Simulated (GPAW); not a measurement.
# Quasiparticle gap of Li2HN (R3m) in GPAW, part 2 of 2

Aim: the G0W0 gap of Li2HN (R3m) on LDA, step by step.

GPAW 26.7.0; LDA and many-body steps on it, plane waves. Known limits of the many-body steps: not at the basis limit; coarse k mesh.

So far. Step 3 (Bands along the symmetry lines): The gap is 2.419 eV, as in the run before at this level. Step 4 (Empty states on the mesh, 4×4×4 mesh, 87 bands): On this mesh the gap is 2.419 eV.

### Step 5. Screening and self-energy, 4×4×4 mesh, 77 bands, screening to 100 eV

G0W0 replaces the xc potential by the self-energy, built once from these orbitals. Only a window of levels is corrected, while the sums run over the empty bands that the input names.

This step: G0W0 on LDA, plane waves, PAW.

run.py

```python
import json
import numpy as np
from gpaw.mpi import world
from gpaw.response.g0w0 import G0W0

gw = G0W0('full.gpw',
    filename='gw',
    kpts=[0],
    bands=(2, 6),
    ecut=100,
    nbands=77,
    integrate_gamma='WS',
    ppa=True)
gw.calculate()
res = {mode: {k: v for k, v in r.items() if k != 'sigma_eskwn'}
       for mode, r in gw.all_results.items()}

if world.rank == 0:
    with open('result.json', 'w') as f:
        json.dump(res, f, default=lambda x: x.tolist())
```

On the command line:

```bash
mpirun -n 4 gpaw python run.py
```

Numbers of over 12 decimals in the logs are rounded to 6 here.

What it wrote:

```text
Using integrator: PointIntegrator
FrequencyGridDescriptor(from 0.000+0.000j to 0.000+27.211j eV, 2 points)
Nonperiodic BCs:  [False False False]
Using integrator: PointIntegrator
FrequencyGridDescriptor(from 0.000+0.000j to 0.000+27.211j eV, 2 points)
Nonperiodic BCs:  [False False False]
  ___  _ _ _
 |   || | | |
 | | || | | |
 |__ ||_____|
 |___|

BZ k-points: Symmetries present (total): 6

  [... matrices ...]
64 k-points: 4 x 4 x 4 Monkhorst-Pack grid + [1/8,1/8,1/8]
13 k-points in the irreducible part of the Brillouin zone
       k-points in crystal coordinates                weights
   0:     0.00000000    0.00000000    0.00000000          1/64
   1:     0.25000000    0.00000000   -0.25000000          6/64
   2:     0.25000000    0.00000000    0.00000000          6/64
   3:     0.25000000    0.25000000   -0.25000000          6/64
   4:     0.25000000    0.25000000    0.00000000          6/64
   5:     0.25000000    0.25000000    0.25000000          2/64
   6:     0.50000000    0.00000000    0.00000000          3/64
   7:     0.50000000    0.25000000   -0.25000000          6/64
   8:     0.50000000    0.25000000    0.00000000         12/64
   9:     0.50000000    0.25000000    0.25000000          6/64
          ...
  12:     0.50000000    0.50000000    0.50000000          1/64

Distributing spins, k-points and bands (1 x 1 x 4) over 4 processes
Number of blocks: 1

Quasi particle states:
k-points (IBZ indices): [0]
Band range: (2, 6)
  [... matrices ...]
Computational parameters:
Plane wave cut-off: 100 eV
Number of bands: 77
Coulomb cutoff: None
Broadening: 0.1 eV

fxc modes: GW
Kernel: RPA
Using Godby-Needs plasmon-pole approximation:
  Fitting energy: i*E0, E0 = 1.000 Hartree
Summing all q:

Calculating screened Coulomb potential
No Coulomb truncation
FrequencyGridDescriptor(from 0.000+0.000j to 0.000+27.211j eV, 2 points)
Removing empty qpoint cache files...

Calculating chi0 body with:
    Ground state adapter containing:
    Number of spins: 1
    Number of kpoints: 64
    Number of irreducible kpoints: 13
    Number of completely occupied states: 4
    Number of partially occupied states: 4
    Occupied states memory: 0.565247 M / cpu

    Linear response parametrization:
    q_c: [0.0, 0.0, 0.0]
    Number of frequency points: 2
    Planewave cutoff: 100.0
    Number of bands: 77
    Number of planewaves: 65
    Broadening (eta): 1e-06
    comm.size: 4
    kncomm.size: 4
    blockcomm.size: 1

    Memory estimate of potentially large arrays:
        chi0_wGG: 0.128937 M / cpu
Integrating chi0 body.

Symmetries of q_c:
    Direct symmetries (Uq -> q): 6
    Indirect symmetries (TUq -> q): 6
In total 12 allowed symmetries.

  [... matrices ...]
13 groups of equivalent kpoints. 79.6875% reduction.

Integral kind: response function
Integrating chi0 head and wings.

Symmetries of q_c:
    Direct symmetries (Uq -> q): 6
    Indirect symmetries (TUq -> q): 6
In total 12 allowed symmetries.

  [... matrices ...]
13 groups of equivalent kpoints. 79.6875% reduction.

Integral kind: response function wings

Calculating chi0 body with:
    Ground state adapter containing:
    Number of spins: 1
    Number of kpoints: 64
    Number of irreducible kpoints: 13
    Number of completely occupied states: 4
    Number of partially occupied states: 4
    Occupied states memory: 0.565247 M / cpu

[... the further q-points ...]

Results:
f:      Occupation numbers
eps:     KS-eigenvalues [eV]
vxc:     KS vxc [eV]
exx:     Exact exchange [eV]
sigma:   Self-energies [eV]
dsigma:  Self-energy derivatives
Z:       Renormalization factors
qp:      QP-energies [eV]

k-point 0 (0): (0.000, 0.000, 0.000)                GW
band       f     eps     vxc     exx   sigma  dsigma       Z      qp
                                                                   GW
   2   1.000   1.493 -16.767 -20.555   2.896  -0.295   0.772   0.804
   3   1.000   1.493 -16.767 -20.555   2.895  -0.295   0.772   0.804
   4   0.000   3.912 -11.212  -6.654  -3.378  -0.220   0.819   4.879
   5   0.000   8.139  -9.635  -4.160  -3.851  -0.214   0.824   9.476
```

Run time: 18 s. Hardware: 4 MPI ranks of Arm Neoverse V1, shared host; peak memory 0.87 GiB.

Numbers from this step:

- G0W0 gap on the points computed: 4.075 eV
- least direct G0W0 gap on the computed points: 4.075 eV
- Z at the valence top: 0.7722
- Z at the conduction bottom: 0.8194
- starting gap on the mesh: 2.419 eV
- k of the valence top: 0, 0, 0
- k of the conduction bottom: 0, 0, 0

The gap on the mesh goes from 2.42 eV to 4.07 eV, a correction of +1.66 eV.

Limits: finite bands, cutoff and mesh; coarse k mesh. v1 is the top filled band, c1 the lowest empty one. Levels before and after the correction, in eV, zero at the valence-band top of each column:

```csv
,conduction bottom,valence top
Kohn-Sham,2.42,0.00
G0W0,4.07,0.00
```

```csv
,level,energy (eV)
Kohn-Sham,Γ v2-v1,0.000
Kohn-Sham,Γ c1,2.419
Kohn-Sham,Γ c2,6.646
G0W0,Γ v2-v1,0.000
G0W0,Γ c1,4.075
G0W0,Γ c2,8.672
```

### Step 6. Where the time went

Times are wall times on 4 MPI ranks of Arm Neoverse V1, shared host, good to a factor of about two.

```csv
step,time,share,memory (GiB)
ground state,8.1 s,19 %,0.62
bands along the symmetry lines,6.3 s,15 %,0.65
empty states on the mesh,10 s,24 %,1.1
screening and self-energy,18 s,42 %,0.87
```

### Step 7. Results

```yaml
lda_gap: 2.42 eV, direct
g0w0_gap_on_the_mesh: 4.07 eV
gw_settings: 4×4×4 mesh, 77 bands, screening to 100 eV, Godby-Needs plasmon pole
known_limits: not at the basis limit; coarse k mesh
```

What this shows: G0W0 moves the gap on the mesh from 2.42 eV to 4.07 eV (+1.66 eV), with Z of 0.77 and 0.82 at the edges. Only 1 of the mesh's irreducible points was corrected, so a valley elsewhere could overtake. The dearest step here is «screening and self-energy». Bands and cutoff are finite, so the gap is not at the basis limit. The miss can reach some tenths of an eV and take either sign; the mesh is an error of its own. These stock PAW sets were not made for GW. In the G0W0 run levels were corrected at 1 k point alone, so a gap called «on the mesh» is the least over those, and an edge elsewhere would be missed. The 4×4×4 mesh is coarse for this cell, which bears on the long-range parts of exchange and screening.

[Paths, hosts, dates, memory and timing lines, banners, echoed tables and standing remarks are left out of the program output.]

[Logs are printed without paths, hosts, clocks, repeated set-up lines and the standing remarks that a program may print on its own settings, such as how far it seeks lower states.]

[Runs of the session that timed out or met a known fault of the program may be left out.]

[Hosts, paths, dates, database ids (printed as entryN), source tags and the programs' standing remarks are cut or masked in the printed files.]
